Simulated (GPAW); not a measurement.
An input for GPAW 26.7.0 (Diamond (Fd-3m, 2 atoms a cell)):

```python
import json
import numpy as np
from gpaw.mpi import world
from gpaw.hybrids.energy import non_self_consistent_energy
from gpaw.xc.rpa import RPACorrelation

exx = non_self_consistent_energy('full.gpw', 'EXX')
ecut = [180.0, 210.0, 240.0, 270.0, 300.0]
rpa = RPACorrelation('full.gpw', ecut=ecut, nfrequencies=12, skip_gamma=False, txt='rpa.txt')
res = {'exx_terms': exx, 'ec': rpa.calculate()}

if world.rank == 0:
    with open('result.json', 'w') as f:
        json.dump(res, f, default=lambda x: x.tolist())
```

```sh
mpirun -n 4 gpaw python run.py
```

The stored states that it reads are on a 6×6×6 mesh. Symmetry: Fd-3m, No. 227, cubic system. The conventional cell has a = 3.567 Å, b = 3.567 Å, c = 3.567 Å, α = 90.00°, β = 90.00°, γ = 90.00°. Nearest to C lie 4 C at 1.54 Å.

How long will it take on 4 MPI ranks of Arm Neoverse V1, shared host, and how much memory?

It took 83 s; on shared hardware allow 42 s to 2.8 min. Peak host memory was 0.71 GiB.

[Paths, hosts, dates, memory and timing lines, banners, echoed tables and standing remarks are left out of the program output.]

[Logs are printed without paths, hosts, clocks, repeated set-up lines and the standing remarks that a program may print on its own settings, such as how far it seeks lower states.]

[Runs of the session that timed out or met a known fault of the program may be left out.]

[Hosts, paths, dates, database ids (printed as entryN), source tags and the programs' standing remarks are cut or masked in the printed files.]
